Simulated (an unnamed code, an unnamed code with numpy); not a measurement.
# ZnO (zincite): band edges against volume, part 3 of 3

How do the gap and the masses of ZnO (zincite) follow its volume? The cell was relaxed beforehand at this level; its volume lies 0.8 % under that of the starting entry.

unnamed code; DFT r2SCAN, scalar-relativistic, plane waves, PAW; PAW set soft_1.

So far, gap on the ground-state mesh (eV): step 2 (tight relaxation) 1.23; step 10 (band edges, V/V0 = 0.96) 1.29; step 12 (band edges, V/V0 = 1.04) 1.18; step 14 (band edges, V/V0 = 0.94) 1.32; step 16 (band edges, V/V0 = 1.06) 1.15.

## Step 17: Cell, V/V0 = 0.91

The cell differs from the one that the last finished run ended in (a 3.298 → 3.135 Å, b 3.298 → 3.135 Å, c 5.316 → 5.050 Å).

The input, input.yaml:

```yaml
crystal:
  lattice:
    - [3.1350863577, 0.0, 0.0]
    - [-1.5675431788, 2.7150644288, 0.0]
    - [0.0, 0.0, 5.0495372593]
  atoms:
    - { symbol: Zn, position: [0.3333333333, 0.6666666667, 0.4996591124] }
    - { symbol: Zn, position: [0.6666666667, 0.3333333333, -0.0003408876] }
    - { symbol: O, position: [0.6666666667, 0.3333333333, 0.3793508876] }
    - { symbol: O, position: [0.3333333333, 0.6666666667, 0.8793508876] }
kpoints:
  mp_grid: { grid: [9, 9, 4] }
hamiltonian:
  xc: r2scan
  pseudopotentials: { kind: paw, paw: { folder: soft_1 } }
scf:
  occupations: { method: gaussian, width: 0.02 }
output:
  forces: true
  stress: true
  eigenvalues: true
basis:
  ecutwfc: 600.0
relax:
  adjacent_minimum: "off"
  f_tol: 0.001
  max_steps: 60
  cell: { stress_tol: 0.02, fix: [volume] }
```

Run with:

```sh
> dft run input.yaml --threads 4 --pin off --max-ram 9216MiB --backend cpu --events-out ev --progress --plain --runs-dir out
```

Numbers of over 12 decimals in the logs are rounded to 6 here.

The program printed:

```text
[...]
Crystal: 4 atoms, lattice volume = 42.981 Å³
Basis set: ecut = 600 eV, 1413 PW (Γ), exchange–correlation on 108×108×180 points (64 copies of the dense FFT grid, shifted against one another)
Bands: 22, of which v1, the nominal top of the filled ones, is band 18 counted from 1 (17 counted from 0)
Symmetry: 12 space group operations
[...]
--- Relaxed structure (5 steps of the walk, 5 accepted, 1 SCFs on fresh bases) ---
[...]
cell:  # Å, volume = 42.9815 Å³
    - [3.136894, -2.888420757581989e-11, 0]
    - [-1.568447, 2.716629, 0]
    - [0, 0, 5.043721]
  atoms:
    - { symbol: Zn, position: [0.333333, 0.666667, 0.499435] }
    - { symbol: Zn, position: [0.666667, 0.333333, -0.000564512] }
    - { symbol: O, position: [0.666667, 0.333333, 0.379575] }
    - { symbol: O, position: [0.333333, 0.666667, 0.879575] }
[key lines of the parts left out:]
SCF converged after 7 iterations
Free energy (F): -7789.663132 eV
Fermi energy:    9.115362 eV
P = ⅓ Tr σ = 17.3593 GPa (173.593 kbar)
```

Wall time 36 s (4 threads of Intel Xeon at 2.50GHz (Skylake/Cascade Lake), shared host); peak memory 0.57 GiB; 2.1 min of CPU time.

The pressure is 17.36 GPa.

## Step 18: Band edges, V/V0 = 0.91

The input, input.yaml:

```yaml
crystal:
  lattice:
    - [3.1368935268, 0.0, 0.0]
    - [-1.5684467634, 2.7166294832, 0.0]
    - [0.0, 0.0, 5.0437208432]
  atoms:
    - { symbol: Zn, position: [0.3333333333, 0.6666666667, 0.4994354875] }
    - { symbol: Zn, position: [0.6666666667, 0.3333333333, -0.0005645125] }
    - { symbol: O, position: [0.6666666667, 0.3333333333, 0.3795745125] }
    - { symbol: O, position: [0.3333333333, 0.6666666667, 0.8795745125] }
kpoints:
  mp_grid: { grid: [9, 9, 4] }
hamiltonian:
  xc: r2scan
  pseudopotentials: { kind: paw, paw: { folder: soft_1 } }
scf:
  occupations: { method: gaussian, width: 0.01 }
  n_extra_bands: 10
output:
  eigenvalues: true
  eigenstates:
    kpoints:
      - [0.0, 0.0, 0.0]
      - [0.003994017, -0.001997008, 0.0]
      - [0.0, 0.00345892, 0.0]
      - [0.0, 0.0, 0.006421865]
      - [0.002824196, 0.001033728, 0.0]
      - [0.002824196, -0.003857924, 0.0]
      - [0.002824196, -0.001412098, 0.004540944]
      - [0.002824196, -0.001412098, -0.004540944]
      [... 98 more points cut here ...]
basis:
  ecutwfc: 600.0
checkpoint:
  read: start.run
  write: ck
  compress: false
  write_wavefunctions: false
  write_every: 100000
```

The program printed:

```text
[...]
Crystal: 4 atoms, lattice volume = 42.981 Å³
Basis set: ecut = 600 eV, 1413 PW (Γ), exchange–correlation on 108×108×180 points (64 copies of the dense FFT grid, shifted against one another)
Bands: 28, of which v1, the nominal top of the filled ones, is band 18 counted from 1 (17 counted from 0)
Symmetry: 12 space group operations
[...]
k-points: 36 of 324 (time reversal used)
[...]
--- Band table (eV; the first three rows and the last of 36) ---
  k-point 0: bands = [... 14 lower, 7.4978, 8.2942, 8.4307, 8.4307, 9.7998, 14.6618, 17.6097, 22.6738, ... 6 higher]
  k-point 1: bands = [... 14 lower, 7.6363, 7.6363, 8.2967, 8.2967, 10.9062, 14.0373, 18.1580, 22.0544, ... 6 higher]
  k-point 2: bands = [... 14 lower, 7.9689, 7.9689, 7.9689, 7.9689, 12.5948, 12.5948, 19.6718, 19.6718, ... 6 higher]
  k-point 35: bands = [... 14 lower, 5.3885, 5.3885, 6.9467, 6.9467, 17.1212, 17.1212, 17.5764, 17.5764, ... 6 higher]
[key lines of the parts left out:]
SCF converged after 3 iterations
Free energy (F): -7789.663132 eV
Fermi energy:    9.115292 eV
```

Run time: 17 s. Hardware: 4 threads; peak memory 0.54 GiB.

Principal masses from central differences at 0.008 and 0.03 1/Å; none where several bands meet, where no mass tensor could be fitted or where the gap at the point is too small for a parabola. Band extrema:

```csv
band,point,k1,k2,k3,valleys in the zone,degeneracy,E - E_VBM (eV),direct gap there (eV),m1 (m_e),m2 (m_e),m3 (m_e),DOS mass of one valley (m_e),conductivity mass (m_e),non-parabolicity (1/eV)
conduction,Γ,0,0,0,1,1,1.369,1.369,0.209,0.21,0.21,0.21,0.21,-
valence,Γ,0,0,0,1,2,0,1.369,-,-,-,-,-,-
```

The gap is 1.369 eV, +134 meV against the first member of the series.

## Step 19: Cell, V/V0 = 0.88

The cell differs from the one that the last finished run ended in (a 3.137 → 3.100 Å, b 3.137 → 3.100 Å, c 5.044 → 4.993 Å).

The input, input.yaml:

```yaml
crystal:
  lattice:
    - [3.1002491813, 0.0, 0.0]
    - [-1.5501245907, 2.6848945491, 0.0]
    - [0.0, 0.0, 4.9934266455]
  atoms:
    - { symbol: Zn, position: [0.3333333333, 0.6666666667, 0.4996591124] }
    - { symbol: Zn, position: [0.6666666667, 0.3333333333, -0.0003408876] }
    - { symbol: O, position: [0.6666666667, 0.3333333333, 0.3793508876] }
    - { symbol: O, position: [0.3333333333, 0.6666666667, 0.8793508876] }
kpoints:
  mp_grid: { grid: [9, 9, 4] }
hamiltonian:
  xc: r2scan
  pseudopotentials: { kind: paw, paw: { folder: soft_1 } }
scf:
  occupations: { method: gaussian, width: 0.02 }
output:
  forces: true
  stress: true
  eigenvalues: true
basis:
  ecutwfc: 600.0
relax:
  adjacent_minimum: "off"
  f_tol: 0.001
  max_steps: 60
  cell: { stress_tol: 0.02, fix: [volume] }
```

The program printed:

```text
[...]
Crystal: 4 atoms, lattice volume = 41.564 Å³
Basis set: ecut = 600 eV, 1387 PW (Γ), exchange–correlation on 100×100×160 points (64 copies of the dense FFT grid, shifted against one another)
Bands: 22, of which v1, the nominal top of the filled ones, is band 18 counted from 1 (17 counted from 0)
Symmetry: 12 space group operations
[...]
cell:  # Å, volume = 41.5645 Å³
    - [3.103478, 2.8897658854327042e-11, -3.293301834172475e-19]
    - [-1.551739, 2.687691, 1.4228380213040035e-19]
    - [-5.3043675422968e-19, 0, 4.983042]
  atoms:
    - { symbol: Zn, position: [0.333333, 0.666667, 0.499218] }
    - { symbol: Zn, position: [0.666667, 0.333333, -0.000781714] }
    - { symbol: O, position: [0.666667, 0.333333, 0.379792] }
    - { symbol: O, position: [0.333333, 0.666667, 0.879792] }
[key lines of the parts left out:]
SCF converged after 6 iterations
Free energy (F): -7789.475284 eV
Fermi energy:    9.717009 eV
P = ⅓ Tr σ = 25.3387 GPa (253.387 kbar)
```

Elapsed: 36 s, on 4 threads; peak memory 0.54 GiB.

The pressure is 25.34 GPa.

## Step 20: Band edges, V/V0 = 0.88

The input, input.yaml:

```yaml
crystal:
  lattice:
    - [3.1034780232, 0.0, 0.0]
    - [-1.5517390116, 2.6876908081, 0.0]
    - [0.0, 0.0, 4.983041782]
  atoms:
    - { symbol: Zn, position: [0.3333333333, 0.6666666667, 0.4992182859] }
    - { symbol: Zn, position: [0.6666666667, 0.3333333333, -0.0007817141] }
    - { symbol: O, position: [0.6666666667, 0.3333333333, 0.3797917141] }
    - { symbol: O, position: [0.3333333333, 0.6666666667, 0.8797917141] }
kpoints:
  mp_grid: { grid: [9, 9, 4] }
hamiltonian:
  xc: r2scan
  pseudopotentials: { kind: paw, paw: { folder: soft_1 } }
scf:
  occupations: { method: gaussian, width: 0.01 }
  n_extra_bands: 10
output:
  eigenvalues: true
  eigenstates:
    kpoints:
      - [0.0, 0.0, 0.0]
      - [0.003951471, -0.001975735, 0.0]
      - [0.0, 0.003422074, 0.0]
      - [0.0, 0.0, 0.006344606]
      - [0.002794112, 0.001022716, 0.0]
      - [0.002794112, -0.003816828, 0.0]
      - [0.002794112, -0.001397056, 0.004486314]
      - [0.002794112, -0.001397056, -0.004486314]
      [... 98 more points cut here ...]
basis:
  ecutwfc: 600.0
checkpoint:
  read: start.run
  write: ck
  compress: false
  write_wavefunctions: false
  write_every: 100000
```

The program printed:

```text
[...]
Crystal: 4 atoms, lattice volume = 41.564 Å³
Basis set: ecut = 600 eV, 1387 PW (Γ), exchange–correlation on 100×100×160 points (64 copies of the dense FFT grid, shifted against one another)
Bands: 28, of which v1, the nominal top of the filled ones, is band 18 counted from 1 (17 counted from 0)
Symmetry: 12 space group operations
[...]
k-points: 36 of 324 (time reversal used)
[...]
--- Band table (eV; the first three rows and the last of 36) ---
  k-point 0: bands = [... 14 lower, 8.0326, 8.8546, 9.0093, 9.0093, 10.4245, 15.3566, 18.3172, 23.4073, ... 6 higher]
  k-point 1: bands = [... 14 lower, 8.1773, 8.1773, 8.8689, 8.8689, 11.5362, 14.7205, 18.8682, 22.8059, ... 6 higher]
  k-point 2: bands = [... 14 lower, 8.5252, 8.5252, 8.5252, 8.5252, 13.2523, 13.2523, 20.3919, 20.3919, ... 6 higher]
  k-point 35: bands = [... 14 lower, 5.8521, 5.8521, 7.4559, 7.4559, 17.7527, 17.7527, 18.2821, 18.2821, ... 6 higher]
[key lines of the parts left out:]
SCF converged after 3 iterations
Free energy (F): -7789.475284 eV
Fermi energy:    9.716941 eV
```

Wall time 15 s (4 threads); peak memory 0.52 GiB; 54 s of CPU time.

Principal masses from central differences at 0.008 and 0.03 1/Å; none where several bands meet, where no mass tensor could be fitted or where the gap at the point is too small for a parabola. Band extrema:

| band | point | k1 | k2 | k3 | valleys in the zone | degeneracy | E - E_VBM (eV) | direct gap there (eV) | m1 (m_e) | m2 (m_e) | m3 (m_e) | DOS mass of one valley (m_e) | conductivity mass (m_e) | non-parabolicity (1/eV) |
| --- | --- | --- | --- | --- | --- | --- | --- | --- | --- | --- | --- | --- | --- | --- |
| conduction | Γ | 0 | 0 | 0 | 1 | 1 | 1.415 | 1.415 | 0.216 | 0.216 | 0.217 | 0.216 | 0.216 | - |
| valence | Γ | 0 | 0 | 0 | 1 | 2 | 0 | 1.415 | - | - | - | - | - | - |

The gap is 1.415 eV, +181 meV against the first member of the series.

## Step 21: The series

This step: DFT r2SCAN, scalar-relativistic, plane waves, PAW; PAW set soft_1 (unnamed code with numpy post-processing).

Volume imposed, shape and ions relaxed. Series, by row:

```
V/V0  strain of the first free axis  strain of the second free axis  pressure (GPa)  volume (Å³/atom)  gap (eV)  VBM  CBM  electron conductivity mass (m_e)  hole conductivity mass (m_e)  next valence level below the top (eV)
0.88                              -                               -           25.34             10.39     1.415    Γ    Γ                             0.216                          1.72                                      -
0.91                              -                               -           17.36             10.74     1.369    Γ    Γ                              0.21                          1.78                                      -
0.94                              -                               -            10.6              11.1     1.324    Γ    Γ                             0.202                          1.83                                      -
0.96                              -                               -            6.68             11.34     1.294    Γ    Γ                             0.198                          1.87                                 0.1126
0.98                              -                               -            3.16             11.57     1.264    Γ    Γ                             0.193                          1.91                                 0.1046
   1                              -                               -               0             11.81     1.235    Γ    Γ                             0.188                          1.96                                 0.0969
1.02                              -                               -           -2.83             12.04     1.205    Γ    Γ                             0.185                             2                                 0.0898
1.04                              -                               -           -5.38             12.28     1.176    Γ    Γ                             0.181                          2.06                                 0.0836
1.06                              -                               -           -7.66             12.52     1.146    Γ    Γ                             0.177                          2.11                                 0.0774
```

## Step 22: Results

| Item | Value |
| --- | --- |
| V/V0 = 0.88 | gap 1.415 eV, electron conductivity mass 0.216 mₑ, pressure 25.3 GPa |
| V/V0 = 0.91 | gap 1.369 eV, electron conductivity mass 0.21 mₑ, pressure 17.4 GPa |
| V/V0 = 0.94 | gap 1.324 eV, electron conductivity mass 0.202 mₑ, pressure 10.6 GPa |
| V/V0 = 0.96 | gap 1.294 eV, electron conductivity mass 0.198 mₑ, pressure 6.7 GPa |
| V/V0 = 0.98 | gap 1.264 eV, electron conductivity mass 0.193 mₑ, pressure 3.2 GPa |
| V/V0 = 1 | gap 1.235 eV, electron conductivity mass 0.188 mₑ, pressure 0.0 GPa |
| V/V0 = 1.02 | gap 1.205 eV, electron conductivity mass 0.185 mₑ, pressure -2.8 GPa |
| V/V0 = 1.04 | gap 1.176 eV, electron conductivity mass 0.181 mₑ, pressure -5.4 GPa |
| V/V0 = 1.06 | gap 1.146 eV, electron conductivity mass 0.177 mₑ, pressure -7.7 GPa |

**Reading.** A parabola through the 5 volumes nearest rest with the conduction minimum at Γ gives dE_g/dlnV = -1.48 eV at V/V0 = 1, and the pressures give a bulk modulus of 150 GPa there, so the gap moves by 10 meV/GPa. The structure type is kept, and no dislocations or phase changes relieve the strain. Masses in the series are curvatures where the edge is a single band and thermal averages where it is degenerate or crowded, so they are not all alike in kind. Semilocal functionals usually give gaps that are too small, and light masses that are too light along with them. The PAW files were made for PBE, whichever functional acts on the valence electrons.

[Launcher and loader lines and one remark on files are left out of these logs.]

[Logs are printed without paths, hosts, clocks, repeated set-up lines and the standing remarks that a program may print on its own settings, such as how far it seeks lower states.]

[Hosts, paths, dates, database ids (printed as entryN), source tags and the programs' standing remarks are cut or masked in the printed files.]
